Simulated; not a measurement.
# PbS (Galena, Fm-3m): modes against uniaxial strain along [001]

Wanted: the shifts of the zone-centre modes of PbS (Galena, Fm-3m) with strain.

Method: DFT PBE, scalar-relativistic, plane waves, PAW; PAW set soft_1.

Most raw output is cut from this account.

The database entry behind the starting cell differs from later determinations by our own check (about 0.1 % short), so it need not match the best structure at ambient conditions.

In doubt: the program warns that the response may not be converged on this k-mesh (step 8), which bears on the force constants and all frequencies.

## 1. Starting point

The structure is cubic, space group Fm-3m (No. 225). The conventional cell has a = 5.931 Å, b = 5.931 Å, c = 5.931 Å, α = 90.00°, β = 90.00°, γ = 90.00°. Nearest to S lie 6 Pb at 2.97 Å. Pb has 6 S at 2.97 Å nearest. Farther neighbours and most contacts between anions are not listed.

## 2. Relaxation

Harmonic phonons are second derivatives at a point where the forces vanish, and they are wanted at zero stress, so atoms and cell are relaxed first.

input.yaml

```yaml
crystal:
  lattice:
    - [0.0, 2.96575, 2.96575]
    - [2.96575, 0.0, 2.96575]
    - [2.96575, 2.96575, 0.0]
  atoms:
    - { symbol: S, position: [0.5, 0.5, 0.5] }
    - { symbol: Pb, position: [0.0, 0.0, 0.0] }
kpoints:
  mp_grid: { grid: [10, 10, 10] }
hamiltonian:
  xc: pbe
  pseudopotentials: { kind: paw, paw: { folder: soft_1 } }
scf:
  occupations: { method: gaussian, width: 0.02 }
output:
  forces: true
  stress: true
  eigenvalues: true
  write_density: true
  write_potential: true
  elf: true
  volumetric_format: npy
relax:
  adjacent_minimum: "off"
  f_tol: 0.005
  max_steps: 80
  cell: { stress_tol: 0.05 }
```

The run is started by

```
$ dft run input.yaml --threads 4 --pin off --max-ram 10240MiB --backend cpu --events-out ev --progress --plain --runs-dir out
```

Run time: 7.2 s. Hardware: 4 threads of Intel Xeon at 2.50GHz (Skylake/Cascade Lake), shared host; peak memory 0.39 GiB; 22 s of CPU time.

Relaxation path:

```
step  energy less that of the first step (eV)  largest force component (eV/Å)  pressure (GPa)  volume (Å³)
   1                                   0.0000                          0.0000            2.24        52.17
   2                                  -0.0093                          0.0000           -1.10        55.45
   3                                  -0.0137                          0.0000           -0.07        54.32
   4                                  -0.0137                          0.0000            0.00        54.25
  5*                                  -0.0140                          0.0000            0.00        54.25
```

Relaxation steps marked * repeat the geometry before them on a plane-wave basis chosen anew for their cell, so energy and pressure can jump there.

Forces are held to the 48 operations that the run works with; a distortion that breaks them can't arise in this run.

```
conventional cell, symmetrised  before  after  change
                         a (Å)   5.931  6.009  +1.3 %
                         b (Å)   5.931  6.009  +1.3 %
                         c (Å)   5.931  6.009  +1.3 %
              volume (Å³/atom)   26.09  27.12  +4.0 %
```

Final coordinates:

```xyz
2
Lattice="0.0000 3.0046 3.0046 3.0046 0.0000 3.0046 3.0046 3.0046 0.0000" Properties=species:S:1:pos:R:3 pbc="T T T"
S     3.0046    3.0046    3.0046
Pb    0.0000    0.0000    0.0000
```

Numbers from this step:

* pressure: -0.002191 GPa
* gap on the k-mesh: 0.5006 eV
* volume per atom: 27.12 Å³

Electrostatic potential energy in the ac plane of the conventional cell at fractional y = 0.000, with atoms of S and Pb within 0.2 Å of it. With pseudopotentials it is smooth inside the atoms' cores, unlike the true potential.

Ten even steps from '0' (-34 eV) to '9' (11 eV), each cell a mean:
```
10279950102898500
01589984126999720
46899998789999875
89999999999999998
99999999889999999
78999986457899998
14899851002799962
10599720100589820
20599710110489711
01799830001699840
57999863125899985
99999988778999999
99999999999999999
78999999999999987
13799997558999852
00389971004899610
10179950211798401
```
Columns run along a (6.0 Å; values clipped at the 3rd and 97th percentile), rows up along c (6.0 Å), edges of the conventional cell, whose origin can differ from the input's. Atoms in or near the plane, at fractional coordinates: S at (0.50, 0.00), S at (0.00, 0.50), Pb at (0.00, 0.00), Pb at (0.50, 0.50).

Valence density in the ac plane of the conventional cell at fractional y = 0.000, with atoms of S and Pb within 0.2 Å of it. It is the smooth field of the valence electrons, not physical close to the nuclei.

Ten steps, logarithmic in the rise over the least value, from '_' (0.0 e/Å³) to '@' (7.5 e/Å³), each cell a mean:
```
@@%%**--::--++++==++++==::::++##@@
%%##==::..::==++++++==--::..--**##
++==::..__..::======--::..__::--++
::::..______..::::::::..______..::
::::..______..::::::..______..::::
==--::..__..::==++==--::__..::--==
++++==::..::==##%%##**--..::--==++
==++++--::--**%%@@@@##==::::==++++
--++++--::--**@@@@@@%%++::::==++==
++++==--::--++%%@@%%##==::::==++++
++==--::..::--++****==::....::==++
----::______::------::..____..::--
::::..______..::::::..________..::
----..______::------::..____..::--
**++--....::--==++++==::....::==**
%%%%++--::--==++++++++--::::==##%%
@@%%**--::--++++--==++==::::++%%@@
```
Columns run along a (6.0 Å), rows up along c (6.0 Å), edges of the conventional cell, whose origin can differ from the input's. Atoms in or near the plane, at fractional coordinates: S at (0.50, 0.00), S at (0.00, 0.50), Pb at (0.00, 0.00), Pb at (0.50, 0.50).

ELF in the ac plane of the conventional cell at fractional y = 0.000, with atoms of S and Pb within 0.2 Å of it. It is the smooth field of the valence electrons, not physical close to the nuclei.

Ten even steps from '_' (0.02) to '@' (0.84), each cell a mean:
```
__::==----##@@**..==@@@@++::==--__
--====::::**@@@@%%@@@@%%==::--++--
====--....==##@@@@@@%%**::..::--==
::::..____..--==++++==::____..::::
++==--..____..::::::::..____::==++
@@@@##==....--======--::..::**%%@@
%%@@@@**::::====--==++--::==%%@@@@
::**@@##----==::__..====::++@@@@==
__++@@##----==..____--==::++@@%%..
++%%@@##::--==--..::====::==@@@@**
@@@@%%++::::==========--..--##@@@@
####++::__..::------::..__..==**##
--::::______::::----::..____..::--
----::..__::++######**==..__..::--
======::::++%%@@@@@@@@##--..--====
..--==--::##@@%%++**@@@@==::====::
__..==----##@@++__::%%@@++::==--__
```
Columns run along a (6.0 Å), rows up along c (6.0 Å), edges of the conventional cell, whose origin can differ from the input's. Atoms in or near the plane, at fractional coordinates: S at (0.50, 0.00), S at (0.00, 0.50), Pb at (0.00, 0.00), Pb at (0.50, 0.50).

In this step the volume went from 26.09 to 27.12 Å³/atom.

## 3. Tight relaxation

A first tight relaxation and response on 12×12×12 k points, not shown, drew a warning on the mesh, so the tight relaxation is repeated on 16×16×16 points.

input.yaml

```yaml
crystal:
  lattice:
    - [0.0, 3.0045684586, 3.0045684586]
    - [3.0045684586, 0.0, 3.0045684586]
    - [3.0045684586, 3.0045684586, 0.0]
  atoms:
    - { symbol: S, position: [0.5, 0.5, 0.5] }
    - { symbol: Pb, position: [0.0, 0.0, 0.0] }
kpoints:
  mp_grid: { grid: [16, 16, 16] }
hamiltonian:
  xc: pbe
  pseudopotentials: { kind: paw, paw: { folder: soft_1 } }
scf:
  occupations: { method: fixed }
output:
  forces: true
  stress: true
  eigenvalues: true
relax:
  adjacent_minimum: "off"
  f_tol: 0.001
  max_steps: 60
  cell: { stress_tol: 0.01 }
```

Wall time 8.8 s (4 threads); peak memory 0.45 GiB; 30 s of CPU time.

Little changed from the start: no atom moved by 0.005 Å and no cell edge by 0.1 %.

This step gave:

| Quantity | Value |
| --- | --- |
| pressure | -8.43e-4 GPa |
| gap on the k-mesh | 0.5005 eV |

The forces vanish by symmetry and the pressure is -0.001 GPa, within the tolerances set. The cell now holds 27.12 Å³/atom.

## 4. Zone-centre response at rest

The modes at rest are the reference of the series, and the response to a field gives the dielectric tensor and the Born charges.

input.yaml, the sections that differ from step 3:

```yaml
output:
  eigenvalues: true
phonons:
  method: dfpt
  dielectric: true
  rigid_motions: translations
# crystal, kpoints, hamiltonian, scf: as in step 3
# relax: removed
```

The job ended after 2.5 min (4 threads; peak memory 1.5 GiB; 8.6 min of CPU time).

This step gave:

```
sum-rule residual before enforcement                    : 6.18e-5 eV/Å²
miss of the charge sum rule                             : 0.004473 e
estimated error of the dielectric tensor                : 0.06815
estimated error of the Born charges                     : 0.02724 e
point group                                             : m-3m
highest optical mode at the zone centre (no LO-TO term) : 43.09 cm⁻¹
lowest optical zone-centre mode                         : 43.09 cm⁻¹
mean high-frequency dielectric constant                 : 15.76
largest Born charge (third of the trace)                : -4.398 e
mean static dielectric constant                         : 356.1
top of the zone-centre spectrum with the field          : 204.8 cm⁻¹
```

Without the LO-TO term. Patterns of degenerate modes are one choice out of their space. Modes at Γ, with each element's share of the kinetic energy:

```
mode  frequency (cm⁻¹)  symmetry  S %  Pb %
   1               0.0  acoustic   13    87
   2               0.0  acoustic   13    87
   3               0.0  acoustic   13    87
   4              43.1       T1u   87    13
   5              43.1       T1u   87    13
   6              43.1       T1u   87    13
```

Displacements in mode 4 (43.1 cm⁻¹), the largest set to 1:
```
S1   0.00  1.00  0.00
Pb2  0.00 -0.15  0.00
```

Optical modes at the zone centre, without and with the macroscopic field of the longitudinal modes; each column is sorted by frequency, so a row need not hold one and the same mode. Modes with and without the field, by row:

```
rank among optical modes  no field (cm⁻¹)  q along (1, 0, 0) (cm⁻¹)
                       1             43.1                      43.1
                       2             43.1                      43.1
                       3             43.1                     204.8
```

Born charge (rows field, columns displacement) (e), principal values of the symmetric part by kind of site:

```
atom  atoms with these values    low  middle   high   mean
  S1                        1  -4.40   -4.40  -4.40  -4.40
 Pb2                        1   4.40    4.40   4.40   4.40
```

In full for Pb2:

```
4.40 0.00 0.00
0.00 4.40 0.00
0.00 0.00 4.40
```

High-frequency dielectric tensor:

```
15.76  0.00  0.00
 0.00 15.76  0.00
 0.00  0.00 15.76
```

Static dielectric tensor (ions relaxed, fixed cell):

```
356.1   0.0   0.0
  0.0 356.1   0.0
  0.0   0.0 356.1
```

Transverse modes. Lines of the infrared spectrum (strongest = 100):

```
position (cm⁻¹)  label  relative intensity
             43    T1u                 100
```

Before it was imposed, the acoustic sum rule was missed by 6.2e-5 eV/Å² and the charge sum rule by 0.0045 e. Small misses are needed for a sound result but don't prove that mesh and cutoff are converged. The lowest optical mode is real, 43.1 cm⁻¹.

## 5. A member of the series: uniaxial strain of +4 % along [001]

The cell takes a uniaxial strain of +4 % along [001]. The strained length and the angles are held, while the rest of the cell and the atoms relax.

input.yaml

```yaml
crystal:
  lattice:
    - [0.0, 2.9941110332, 3.124751197]
    - [2.9941110332, 0.0, 3.124751197]
    - [2.9941110332, 2.9941110332, 0.0]
  atoms:
    - { symbol: S, position: [0.5, 0.5, 0.5] }
    - { symbol: Pb, position: [0.0, 0.0, 0.0] }
  conventional_axes: [[-1, 1, 1], [1, -1, 1], [1, 1, -1]]
kpoints:
  mp_grid: { grid: [16, 16, 16] }
hamiltonian:
  xc: pbe
  pseudopotentials: { kind: paw, paw: { folder: soft_1 } }
scf:
  occupations: { method: gaussian, width: 0.02 }
output:
  forces: true
  stress: true
  eigenvalues: true
relax:
  adjacent_minimum: "off"
  f_tol: 0.001
  max_steps: 60
  cell: { stress_tol: 0.01, fix: [c, angles] }
```

The job ended after 45 s (4 threads; peak memory 0.59 GiB; 2 min of CPU time).

Relaxation path:

```
step  energy less that of the first step (eV)  largest force component (eV/Å)  pressure (GPa)  volume (Å³)
   1                                   0.0000                          0.0000           -1.36        56.02
   2                                  -0.0001                          0.0000           -1.20        55.86
   3                                  -0.0001                          0.0000           -1.24        55.90
  4*                                  -0.0001                          0.0000           -1.24        55.90
```

Relaxation steps marked * repeat the geometry before them on a plane-wave basis chosen anew for their cell, so energy and pressure can jump there.

The run keeps the 16 symmetry operations that it works with, so distortions that break them were not tested.

```
conventional cell, symmetrised  before  after  change
                         a (Å)   4.234  4.230  -0.1 %
                         b (Å)   4.234  4.230  -0.1 %
                         c (Å)   6.250  6.250  +0.0 %
              volume (Å³/atom)   28.01  27.95  -0.2 %
```

The relaxed structure:

```xyz
2
Lattice="0.0000 2.9907 3.1248 2.9907 0.0000 3.1248 2.9907 2.9907 0.0000" Properties=species:S:1:pos:R:3 pbc="T T T"
S     2.9907    2.9907    3.1248
Pb    0.0000    0.0000    0.0000
```

Numbers from this step:

```yaml
pressure: -1.238 GPa
gap_on_the_k_mesh: 0.5529 eV
volume_per_atom: 27.95 Å³
```

The forces vanish by symmetry.

The cell shrank by 0.2 % in volume.

## 6. Modes of this member: uniaxial strain of +4 % along [001]

The zone-centre modes follow for uniaxial strain of +4 % along [001], with the response to a field.

input.yaml, the sections that differ from step 5:

```yaml
crystal:
  lattice:
    - [0.0, 2.990729532, 3.124751197]
    - [2.990729532, 0.0, 3.124751197]
    - [2.990729532, 2.990729532, 0.0]
  atoms:
    - { symbol: S, position: [0.5, 0.5, 0.5] }
    - { symbol: Pb, position: [0.0, 0.0, 0.0] }
scf:
  occupations: { method: fixed }
output:
  eigenvalues: true
phonons:
  method: dfpt
  dielectric: true
  rigid_motions: translations
# kpoints, hamiltonian: as in step 5
# relax: removed
```

Run time: 9 min. Hardware: 4 threads; peak memory 3.6 GiB.

This step gave:

| Quantity | Value |
| --- | --- |
| sum-rule residual before enforcement | 2.30e-4 eV/Å² |
| miss of the charge sum rule | 0.005554 e |
| estimated error of the dielectric tensor | 0.06347 |
| estimated error of the Born charges | 0.02716 e |
| point group | 4/mmm |
| highest optical mode at the zone centre (no LO-TO term) | 44.29 cm⁻¹ |
| lowest optical zone-centre mode | -76.91 cm⁻¹ |
| mean high-frequency dielectric constant | 15.16 |
| largest Born charge (third of the trace) | -4.387 e |
| top of the zone-centre spectrum with the field | 212.3 cm⁻¹ |

Without the LO-TO term. Patterns of degenerate modes are one choice out of their space. Modes at Γ, with each element's share of the kinetic energy (negative means imaginary):

```
mode  frequency (cm⁻¹)  symmetry  S %  Pb %
   1             -76.9       A2u   87    13
   2               0.0  acoustic   13    87
   3               0.0  acoustic   13    87
   4               0.0  acoustic   13    87
   5              44.3        Eu   87    13
   6              44.3        Eu   87    13
```

Displacements in mode 1 (-76.9 cm⁻¹), the largest set to 1:
```
S1   0.00  0.00  1.00
Pb2  0.00  0.00 -0.15
```

Displacements in mode 6 (44.3 cm⁻¹), the largest set to 1:
```
S1   0.00  1.00  0.00
Pb2  0.00 -0.15  0.00
```

Transverse modes; imaginary modes are left out. Infrared lines, with heights relative to the strongest:

```
position (cm⁻¹)  label  relative intensity
             44     Eu                 100
```

Without the LO-TO term the lowest optical mode is imaginary, 76.9i cm⁻¹, so the energy falls along it, and the highest lies at 44.3 cm⁻¹.

Between step 4 and this run (strain 4 %) the value for the highest optical mode at the zone centre (no LO-TO term) moves from 43.1 cm⁻¹ to 44.3 cm⁻¹ (+3 %).

## 7. A member of the series: uniaxial strain of -4 % along [001]

The cell takes a uniaxial strain of -4 % along [001]. The strained length and the angles are held, while the rest of the cell and the atoms relax.

input.yaml

```yaml
crystal:
  lattice:
    - [0.0, 3.0156175353, 2.8843857202]
    - [3.0156175353, 0.0, 2.8843857202]
    - [3.0156175353, 3.0156175353, 0.0]
  atoms:
    - { symbol: S, position: [0.5, 0.5, 0.5] }
    - { symbol: Pb, position: [0.0, 0.0, 0.0] }
  conventional_axes: [[-1, 1, 1], [1, -1, 1], [1, 1, -1]]
kpoints:
  mp_grid: { grid: [16, 16, 16] }
hamiltonian:
  xc: pbe
  pseudopotentials: { kind: paw, paw: { folder: soft_1 } }
scf:
  occupations: { method: gaussian, width: 0.02 }
output:
  forces: true
  stress: true
  eigenvalues: true
relax:
  adjacent_minimum: "off"
  f_tol: 0.001
  max_steps: 60
  cell: { stress_tol: 0.01, fix: [c, angles] }
```

Wall time 34 s (4 threads); peak memory 0.57 GiB; 1.9 min of CPU time.

Step by step:

```
step  energy less that of the first step (eV)  largest force component (eV/Å)  pressure (GPa)  volume (Å³)
   1                                   0.0000                          0.0000            2.23        52.46
   2                                   0.0000                          0.0000            2.04        52.65
   3                                  -0.0001                          0.0000            2.09        52.60
  4*                                  -0.0001                          0.0000            2.09        52.60
```

Relaxation steps marked * repeat the geometry before them on a plane-wave basis chosen anew for their cell, so energy and pressure can jump there.

Forces are held to the 16 operations that the run works with; a distortion that breaks them can't arise in this run.

```
conventional cell, symmetrised  before  after  change
                         a (Å)   4.265  4.270  +0.1 %
                         b (Å)   4.265  4.270  +0.1 %
                         c (Å)   5.769  5.769  -0.0 %
              volume (Å³/atom)   26.23  26.30  +0.3 %
```

The relaxed structure:

```xyz
2
Lattice="0.0000 3.0195 2.8844 3.0195 0.0000 2.8844 3.0195 3.0195 0.0000" Properties=species:S:1:pos:R:3 pbc="T T T"
S     3.0195    3.0195    2.8844
Pb    0.0000    0.0000    0.0000
```

Numbers from this step:

```
pressure          : 2.086 GPa
gap on the k-mesh : 0.3367 eV
volume per atom   : 26.30 Å³
```

The forces vanish by symmetry.

## 8. Modes of this member: uniaxial strain of -4 % along [001]

The zone-centre modes follow for uniaxial strain of -4 % along [001], with the response to a field.

input.yaml, the sections that differ from step 7:

```yaml
crystal:
  lattice:
    - [0.0, 3.0194831632, 2.8843857202]
    - [3.0194831632, 0.0, 2.8843857202]
    - [3.0194831632, 3.0194831632, 0.0]
  atoms:
    - { symbol: S, position: [0.5, 0.5, 0.5] }
    - { symbol: Pb, position: [0.0, 0.0, 0.0] }
scf:
  occupations: { method: fixed }
output:
  eigenvalues: true
phonons:
  method: dfpt
  dielectric: true
  rigid_motions: translations
# kpoints, hamiltonian: as in step 7
# relax: removed
```

It took 7.2 min on 4 threads; peak memory 4.1 GiB; 24 min of CPU time.

This step gave:

| Property | Result |
| --- | --- |
| sum-rule residual before enforcement | 5.20e-5 eV/Å² |
| miss of the charge sum rule | 0.004970 e |
| estimated error of the dielectric tensor | 0.06574 |
| estimated error of the Born charges | 0.02083 e |
| highest optical mode at the zone centre (no LO-TO term) | 117.2 cm⁻¹ |
| lowest optical zone-centre mode | 24.38 cm⁻¹ |
| mean high-frequency dielectric constant | 17.09 |
| largest Born charge (third of the trace) | -4.406 e |
| mean static dielectric constant | 681.5 |
| top of the zone-centre spectrum with the field | 242.8 cm⁻¹ |

Without the LO-TO term. Patterns of degenerate modes are one choice out of their space. The modes at Γ (shares of kinetic energy by element, %):

```
mode  frequency (cm⁻¹)  symmetry  S %  Pb %
   1               0.0  acoustic   13    87
   2               0.0  acoustic   13    87
   3               0.0  acoustic   13    87
   4              24.4        Eu   87    13
   5              24.4        Eu   87    13
   6             117.2       A2u   87    13
```

Displacements in mode 4 (24.4 cm⁻¹), the largest set to 1:
```
S1   0.00  1.00  0.00
Pb2  0.00 -0.15  0.00
```

Displacements in mode 6 (117.2 cm⁻¹), the largest set to 1:
```
S1   0.00  0.00  1.00
Pb2  0.00  0.00 -0.15
```

(Continued in part 2 of 2.)

[Logs are printed without paths, hosts, clocks, repeated set-up lines and the standing remarks that a program may print on its own settings, such as how far it seeks lower states.]

[Hosts, paths, dates, database ids (printed as entryN), source tags and the programs' standing remarks are cut or masked in the printed files.]
